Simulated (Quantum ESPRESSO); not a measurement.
# Simulated XPS, UPS and emission spectra of Ga, part 2 of 19

Aim: the valence spectrum of Ga from He I to hard X-rays, and which orbitals make each feature.

Quantum ESPRESSO 7.5; DFT, PBE, plane waves, ultrasoft GBRV pseudopotentials, scalar-relativistic (the session's first sound run).

So far, pressure (GPa): step 2 (the base run: self-consistent run) 1.30.

### 3. The base run: levels for the DOS

The levels for the density of states are solved on the fixed potential, without another SCF cycle.

Input file nscf.in:

```
&control
  calculation = 'nscf'
  prefix = 'pes'
  outdir = './tmp'
  pseudo_dir = './pp'
  verbosity = 'high'
/
&system
  ibrav = 0
  nat = 4
  ntyp = 1
  ecutwfc = 40.0
  ecutrho = 200.0
  occupations = 'smearing'
  nbnd = 50
  smearing = 'fd'
  degauss = 0.00367
/
&electrons
  conv_thr = 2.4e-08
  mixing_beta = 0.5
  electron_maxstep = 120
  diago_full_acc = .true.
/
ATOMIC_SPECIES
Ga 69.7230 ga_pbe_v1.4.uspp.F.UPF
CELL_PARAMETERS angstrom
 2.261500000 -3.830500000 0.000000000
 2.261500000 3.830500000 0.000000000
 0.000000000 0.000000000 4.524000000
ATOMIC_POSITIONS crystal
Ga 0.345100000 0.654900000 0.419000000
Ga 0.154900000 0.845100000 0.919000000
Ga 0.654900000 0.345100000 0.581000000
Ga 0.845100000 0.154900000 0.081000000
K_POINTS automatic
14 14 12 0 0 0
```

Started as:

```console
> OMP_NUM_THREADS=1 mpirun -n 4 pw.x -nk 4 -in nscf.in > nscf.out
```

The program printed:

```text
[banner, memory and clock lines left out]
Program PWSCF v.7.5 starts

          URL

     Atomic positions and unit cell read from directory:
     ./tmp/pes.save/

     Message from routine setup:
     using ibrav=0 with symmetry is DISCOURAGED, use correct ibrav instead

     G-vector sticks info

     bravais-lattice index     =            0
     lattice parameter (alat)  =       8.4060  a.u.
     unit-cell volume          =     528.9337 (a.u.)^3
     number of atoms/cell      =            4
     number of atomic types    =            1
     number of electrons       =        76.00
     number of Kohn-Sham states=           50
     kinetic-energy cutoff     =      40.0000  Ry
     charge density cutoff     =     200.0000  Ry
     Exchange-correlation=  SLA  PW   PBX  PBC
                           (   1   4   3   4   0   0   0)

     celldm(1)=   8.406013  celldm(2)=   0.000000  celldm(3)=   0.000000
     celldm(4)=   0.000000  celldm(5)=   0.000000  celldm(6)=   0.000000

     crystal axes: (cart. coord. in units of alat)
               a(1) = (   0.508400  -0.861121   0.000000 )
               a(2) = (   0.508400   0.861121   0.000000 )
               a(3) = (   0.000000   0.000000   1.017024 )

     reciprocal axes: (cart. coord. in units 2 pi/alat)
               b(1) = (  0.983478 -0.580638  0.000000 )
               b(2) = (  0.983478  0.580638 -0.000000 )
               b(3) = ( -0.000000  0.000000  0.983261 )

     PseudoPot. # 1 for Ga read from file:
     ./pp/ga_pbe_v1.4.uspp.F.UPF
     Pseudo is Ultrasoft + core correction, Zval = 19.0
     Generated by new atomic code, or converted to UPF format
     Using radial grid of  871 points,  6 beta functions with:
                l(1) =   0
                l(2) =   0
                l(3) =   1
                l(4) =   1
                l(5) =   2
                l(6) =   2
     Q(r) pseudized with  8 coefficients,  rinner =    1.250   1.250   1.250
                                                       1.250   1.250

     atomic species   valence    mass     pseudopotential
     Ga               19.00    69.72300     Ga( 1.00)

      8 Sym. Ops., with inversion, found ( 4 have fractional translation)

                                    s                        frac. trans.

      isym =  1     identity

 cryst.   s( 1) = (     1          0          0      )
                  (     0          1          0      )
                  (     0          0          1      )

 cart.    s( 1) = (  1.0000000 -0.0000000  0.0000000 )
                  ( -0.0000000  1.0000000  0.0000000 )
                  (  0.0000000  0.0000000  1.0000000 )

      isym =  2     180 deg rotation - cart. axis [0,0,1]

 cryst.   s( 2) = (    -1          0          0      )    f =( -0.5000000 )
                  (     0         -1          0      )       (  0.5000000 )
                  (     0          0          1      )       ( -0.5000000 )

 cart.    s( 2) = ( -1.0000000  0.0000000  0.0000000 )    f =(  0.0000000 )
                  (  0.0000000 -1.0000000  0.0000000 )       (  0.8611211 )
                  (  0.0000000  0.0000000  1.0000000 )       ( -0.5085122 )

      isym =  3     180 deg rotation - cart. axis [0,1,0]

 cryst.   s( 3) = (     0         -1          0      )    f =( -0.5000000 )
                  (    -1          0          0      )       (  0.5000000 )
                  (     0          0         -1      )       (  0.5000000 )

 cart.    s( 3) = ( -1.0000000 -0.0000000  0.0000000 )    f =(  0.0000000 )
                  (  0.0000000  1.0000000  0.0000000 )       (  0.8611211 )
                  (  0.0000000  0.0000000 -1.0000000 )       (  0.5085122 )

      isym =  4     180 deg rotation - cart. axis [1,0,0]

 cryst.   s( 4) = (     0          1          0      )
                  (     1          0          0      )
                  (     0          0         -1      )

 cart.    s( 4) = (  1.0000000  0.0000000  0.0000000 )
                  ( -0.0000000 -1.0000000  0.0000000 )
                  (  0.0000000  0.0000000 -1.0000000 )

      isym =  5     inversion

 cryst.   s( 5) = (    -1          0          0      )
                  (     0         -1          0      )
                  (     0          0         -1      )

 cart.    s( 5) = ( -1.0000000  0.0000000  0.0000000 )
                  (  0.0000000 -1.0000000  0.0000000 )
                  (  0.0000000  0.0000000 -1.0000000 )

      isym =  6     inv. 180 deg rotation - cart. axis [0,0,1]

 cryst.   s( 6) = (     1          0          0      )    f =( -0.5000000 )
                  (     0          1          0      )       (  0.5000000 )
                  (     0          0         -1      )       (  0.5000000 )

 cart.    s( 6) = (  1.0000000 -0.0000000  0.0000000 )    f =(  0.0000000 )
                  ( -0.0000000  1.0000000  0.0000000 )       (  0.8611211 )
                  (  0.0000000  0.0000000 -1.0000000 )       (  0.5085122 )

      isym =  7     inv. 180 deg rotation - cart. axis [0,1,0]

 cryst.   s( 7) = (     0          1          0      )    f =( -0.5000000 )
                  (     1          0          0      )       (  0.5000000 )
                  (     0          0          1      )       ( -0.5000000 )

 cart.    s( 7) = (  1.0000000  0.0000000  0.0000000 )    f =(  0.0000000 )
                  ( -0.0000000 -1.0000000  0.0000000 )       (  0.8611211 )
                  (  0.0000000  0.0000000  1.0000000 )       ( -0.5085122 )

      isym =  8     inv. 180 deg rotation - cart. axis [1,0,0]

 cryst.   s( 8) = (     0         -1          0      )
                  (    -1          0          0      )
                  (     0          0          1      )

 cart.    s( 8) = ( -1.0000000 -0.0000000  0.0000000 )
                  (  0.0000000  1.0000000  0.0000000 )
                  (  0.0000000  0.0000000  1.0000000 )

   Cartesian axes

     site n.     atom                  positions (alat units)
         1        Ga     tau(   1) = (   0.5083998   0.2667753   0.4261332  )
         2        Ga     tau(   2) = (   0.5083998   0.5943458   0.9346455  )
         3        Ga     tau(   3) = (   0.5083998  -0.2667753   0.5908912  )
         4        Ga     tau(   4) = (   0.5083998  -0.5943458   0.0823790  )

   Crystallographic axes

     site n.     atom                  positions (cryst. coord.)
         1        Ga     tau(   1) = (  0.3451000  0.6549000  0.4190000  )
         2        Ga     tau(   2) = (  0.1549000  0.8451000  0.9190000  )
         3        Ga     tau(   3) = (  0.6549000  0.3451000  0.5810000  )
         4        Ga     tau(   4) = (  0.8451000  0.1549000  0.0810000  )

     number of k points=   399  Fermi-Dirac smearing, width (Ry)=  0.0037
[...]
Computing kpt #:     5  of   100 on this pool

     Computing kpt #:     6  of   100 on this pool

     Computing kpt #:     7  of   100 on this pool

     Computing kpt #:     8  of   100 on this pool

     Computing kpt #:     9  of   100 on this pool

     Computing kpt #:    10  of   100 on this pool

     Computing kpt #:    11  of   100 on this pool

     Computing kpt #:    12  of   100 on this pool

     Computing kpt #:    13  of   100 on this pool

     Computing kpt #:    14  of   100 on this pool

     Computing kpt #:    15  of   100 on this pool

     Computing kpt #:    16  of   100 on this pool

[...]
Computing kpt #:    93  of   100 on this pool

     Computing kpt #:    94  of   100 on this pool

     Computing kpt #:    95  of   100 on this pool

     Computing kpt #:    96  of   100 on this pool

     Computing kpt #:    97  of   100 on this pool

     Computing kpt #:    98  of   100 on this pool

     Computing kpt #:    99  of   100 on this pool

     Computing kpt #:   100  of   100 on this pool

     ethr =  3.16E-11,  avg # of iterations = 32.1

     End of band structure calculation

          k = 0.0000 0.0000 0.0000 (  2255 PWs)   bands (ev):

   -84.0812 -84.0785 -84.0760 -84.0759 -84.0742 -84.0736 -84.0713 -84.0693
   -84.0553 -84.0544 -84.0424 -84.0420  -4.6720  -4.6708  -4.6487  -4.6263
    -4.5902  -4.5650  -4.5131  -4.4558  -4.4386  -4.4172  -4.4156  -4.4044
    -4.4011  -4.3635  -4.3368  -4.2796  -4.2332  -4.2180  -4.1946  -4.1141
    -0.6258   6.1504   6.7164   8.6471   8.7338   9.6351  11.3226  11.3504
    11.4601  15.4671  15.7901  16.9753  17.1740  17.7776  18.4095  18.4684
    18.8285  18.8735

     occupation numbers
     1.0000   1.0000   1.0000   1.0000   1.0000   1.0000   1.0000   1.0000
     1.0000   1.0000   1.0000   1.0000   1.0000   1.0000   1.0000   1.0000
     1.0000   1.0000   1.0000   1.0000   1.0000   1.0000   1.0000   1.0000
     1.0000   1.0000   1.0000   1.0000   1.0000   1.0000   1.0000   1.0000
     1.0000   1.0000   1.0000   1.0000   1.0000   1.0000   0.0000   0.0000
     0.0000   0.0000   0.0000   0.0000   0.0000   0.0000   0.0000   0.0000
     0.0000   0.0000

          k = 0.0000 0.0000 0.0819 (  2255 PWs)   bands (ev):

   -84.0811 -84.0786 -84.0760 -84.0758 -84.0744 -84.0737 -84.0712 -84.0694
   -84.0552 -84.0543 -84.0424 -84.0421  -4.6775  -4.6674  -4.6422  -4.6286
    -4.5902  -4.5633  -4.5154  -4.4734  -4.4280  -4.4215  -4.4193  -4.4035
    -4.3897  -4.3587  -4.3432  -4.2738  -4.2330  -4.2178  -4.1952  -4.1163
[...]
18.9588  19.4513

     occupation numbers
[...]
0.0000   0.0000

          k = 0.0000 0.0000 0.1639 (  2261 PWs)   bands (ev):

[...]
20.0312  20.5201

     occupation numbers
[...]
0.0000   0.0000

          k = 0.0000 0.0000 0.2458 (  2281 PWs)   bands (ev):

[...]
21.3440  21.3649

     occupation numbers
[...]
0.0000   0.0000

          k = 0.0000 0.0000 0.3278 (  2285 PWs)   bands (ev):

[...]
21.9511  22.7960

     occupation numbers
[...]
0.0000   0.0000

          k = 0.0000 0.0000 0.4097 (  2284 PWs)   bands (ev):

[...]
23.3739  24.3426

     occupation numbers
[...]
0.0000   0.0000

          k = 0.0000 0.0000-0.4916 (  2298 PWs)   bands (ev):

[...]
24.5458  24.5458

     occupation numbers
[...]
0.0000   0.0000

          k = 0.0702 0.0415 0.0000 (  2251 PWs)   bands (ev):

[...]
18.7862  19.5114

     occupation numbers
[...]
k = 0.0702 0.0415 0.0819 (  2255 PWs)   bands (ev):

[...]
occupation numbers
[...]
k = 0.0702 0.0415 0.1639 (  2264 PWs)   bands (ev):

[...]
occupation numbers
[...]
k = 0.0702 0.0415 0.2458 (  2276 PWs)   bands (ev):

[...]
occupation numbers
[...]
k = 0.0702 0.0415 0.3278 (  2281 PWs)   bands (ev):

[...]
occupation numbers
[...]
k = 0.0702 0.0415 0.4097 (  2284 PWs)   bands (ev):

[...]
occupation numbers
[...]
k = 0.0702 0.0415-0.4916 (  2294 PWs)   bands (ev):

[...]
occupation numbers
[...]
k = 0.1405 0.0829 0.0000 (  2259 PWs)   bands (ev):

[...]
occupation numbers
[...]
k = 0.1405 0.0829 0.0819 (  2256 PWs)   bands (ev):

[...]
occupation numbers
[...]
k = 0.1405 0.0829 0.1639 (  2267 PWs)   bands (ev):

[...]
k = 0.1405 0.0829 0.2458 (  2275 PWs)   bands (ev):

[...]
k = 0.1405 0.0829 0.3278 (  2268 PWs)   bands (ev):

[...]
0.4012   2.8295   7
[... cut ...]
00   1.0000   1.0000   1.0000
[...]
k = 0.7025 0.0829 0.1639 (  2254 PWs)   bands (ev):

[...]
k = 0.7025 0.0829 0.2458 (  2253 PWs)   bands (ev):

[...]
k = 0.7025 0.0829 0.3278 (  2252 PWs)   bands (ev):

[...]
k = 0.7025 0.0829 0.4097 (  2245 PWs)   bands (ev):

[...]
k = 0.7025 0.0829-0.4916 (  2248 PWs)   bands (ev):

[...]
k =-0.2107-0.4562 0.0000 (  2260 PWs)   bands (ev):

[...]
k =-0.2107-0.4562 0.0819 (  2262 PWs)   bands (ev):

[...]
k =-0.2107-0.4562 0.1639 (  2253 PWs)   bands (ev):

[...]
k =-0.2107-0.4562 0.2458 (  2249 PWs)   bands (ev):

[...]
k =-0.2107-0.4562 0.3278 (  2251 PWs)   bands (ev):

[...]
k =-0.2107-0.4562 0.4097 (  2253 PWs)   bands (ev):

[...]
k =-0.2107-0.4562-0.4916 (  2248 PWs)   bands (ev):

[...]
occupation numbers
[...]
k =-0.1405-0.4147 0.0000 (  2271 PWs)   bands (ev):

[...]
occupation numbers
[...]
k =-0.1405-0.4147 0.0819 (  2263 PWs)   bands (ev):

[...]
occupation numbers
[...]
k =-0.1405-0.4147 0.1639 (  2255 PWs)   bands (ev):

[...]
occupation numbers
[...]
0.0000   0.0000

          k =-0.1405-0.4147 0.2458 (  2252 PWs)   bands (ev):

[...]
21.5823  22.0651

     occupation numbers
[...]
0.0000   0.0000

          k =-0.1405-0.4147 0.3278 (  2254 PWs)   bands (ev):

[...]
21.6215  22.3171

     occupation numbers
[...]
0.0000   0.0000

          k =-0.1405-0.4147 0.4097 (  2256 PWs)   bands (ev):

[...]
21.2461  22.0596

     occupation numbers
[...]
0.0000   0.0000

          k =-0.1405-0.4147-0.4916 (  2258 PWs)   bands (ev):

[...]
-4.3171  -4.3171  -4.2704  -4.2704  -4.2245  -4.2245  -4.1734  -4.1734
     2.4971   2.4971   5.7984   5.7984   7.8880   7.8880  11.6573  11.6573
    14.9343  14.9343  17.6236  17.6236  19.0739  19.0739  21.0321  21.0321
    21.7509  21.7509

     occupation numbers
     1.0000   1.0000   1.0000   1.0000   1.0000   1.0000   1.0000   1.0000
     1.0000   1.0000   1.0000   1.0000   1.0000   1.0000   1.0000   1.0000
     1.0000   1.0000   1.0000   1.0000   1.0000   1.0000   1.0000   1.0000
     1.0000   1.0000   1.0000   1.0000   1.0000   1.0000   1.0000   1.0000
     1.0000   1.0000   1.0000   1.0000   1.0000   1.0000   0.0000   0.0000
     0.0000   0.0000   0.0000   0.0000   0.0000   0.0000   0.0000
```

Run time: 2.4 min. Hardware: 4 MPI ranks of Arm Neoverse V2, shared host; 9.6 min of CPU time.

Numbers from this step:

* Fermi energy: 10.42 eV

(Continued in part 3 of 19.)

[Logs are printed without paths, hosts, clocks, repeated set-up lines and the standing remarks that a program may print on its own settings, such as how far it seeks lower states.]

[Hosts, paths, dates, database ids (printed as entryN), source tags and the programs' standing remarks are cut or masked in the printed files.]

[Maps of the electrostatic potential energy from the unnamed code leave out the sawtooth potential of an applied field or a dipole correction, so their vacuum need not be flat; work functions include it.]

[Peak lists hold at most the 14 tallest peaks of each spectrum; further lines can be left out.]
